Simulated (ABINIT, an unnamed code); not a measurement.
Sr2H6Ru (Fm-3m), treated twice.

```xyz
9
Lattice="0.0000 3.8000 3.8000 3.8000 0.0000 3.8000 3.8000 3.8000 0.0000" Properties=species:S:1:pos:R:3 pbc="T T T"
Sr    1.9000    1.9000    1.9000
Sr    5.7000    5.7000    5.7000
H     1.6948    3.8000    3.8000
H     3.8000    1.6948    3.8000
H     5.9052    3.8000    3.8000
H     3.8000    5.9052    3.8000
H     3.8000    3.8000    1.6948
H     3.8000    3.8000    5.9052
Ru    0.0000    0.0000    0.0000
```

The cell and positions come from the Crystallography Open Database and are kept as given unless a step says otherwise.

The first (ABINIT, G0W0 on LDA, norm-conserving files, 2×2×2 mesh, 93 bands, screening to 114.3 eV, Godby-Needs plasmon pole) moved the gap on the mesh from 2.09 eV to 3.26 eV.

What gap does the second give (ABINIT, G0W0 on LDA, norm-conserving files, 2×2×2 mesh, 199 bands, screening to 176.9 eV, Godby-Needs plasmon pole)?

3.29 eV, that is +0.04 eV from the first. More bands and a higher cutoff deepen the correlation part, unequally for the two edges.

In the G0W0 run levels were corrected at 2 k points alone, so a gap called «on the mesh» is the least over those, and an edge elsewhere would be missed.

The 2×2×2 mesh is coarse for this cell, which bears on the long-range parts of exchange and screening.

Wall times in the study that this comes from, which may hold more runs than are used here (ABINIT, LDA, Sr2H6Ru, 9 atoms, cutoff 40 Ha), all on 4 MPI ranks of AMD EPYC 7571, shared host:

| run | k-mesh | bands | screening cutoff | frequencies | wall time |
| --- | --- | --- | --- | --- | --- |
| SCF | 6×6×6 | – | – | – | 2.6 min |
| states at fixed density | 2×2×2 | 217 | – | – | 5 min |
| screening | 2×2×2 | 93 | 4.2 Ha | plasmon pole | 55 s |
| G0W0 self-energy | 2×2×2 | 93 | 4.2 Ha | plasmon pole | 22 s |
| screening | 2×2×2 | 199 | 6.5 Ha | plasmon pole | 2.2 min |
| G0W0 self-energy | 2×2×2 | 199 | 6.5 Ha | plasmon pole | 70 s |

Each time is that of one step. Some steps read the files of earlier runs, which need not all be listed here.

[Paths, hosts, dates, memory and timing lines, banners, echoed tables and standing remarks are left out of the program output.]

[Logs are printed without paths, hosts, clocks, repeated set-up lines and the standing remarks that a program may print on its own settings, such as how far it seeks lower states.]

[Runs of the session that timed out or met a known fault of the program may be left out.]

[Hosts, paths, dates, database ids (printed as entryN), source tags and the programs' standing remarks are cut or masked in the printed files.]

[G0W0 gaps are taken among the corrected bands and points alone; a level outside them can change the order at an edge.]

[Where the unnamed code stands beside ABINIT at settings called matched, ABINIT's density can come from a denser mesh and the files from another edition; pairs whose starting gaps differed by over 0.03 eV were left out, so agreement reads better than it is.]
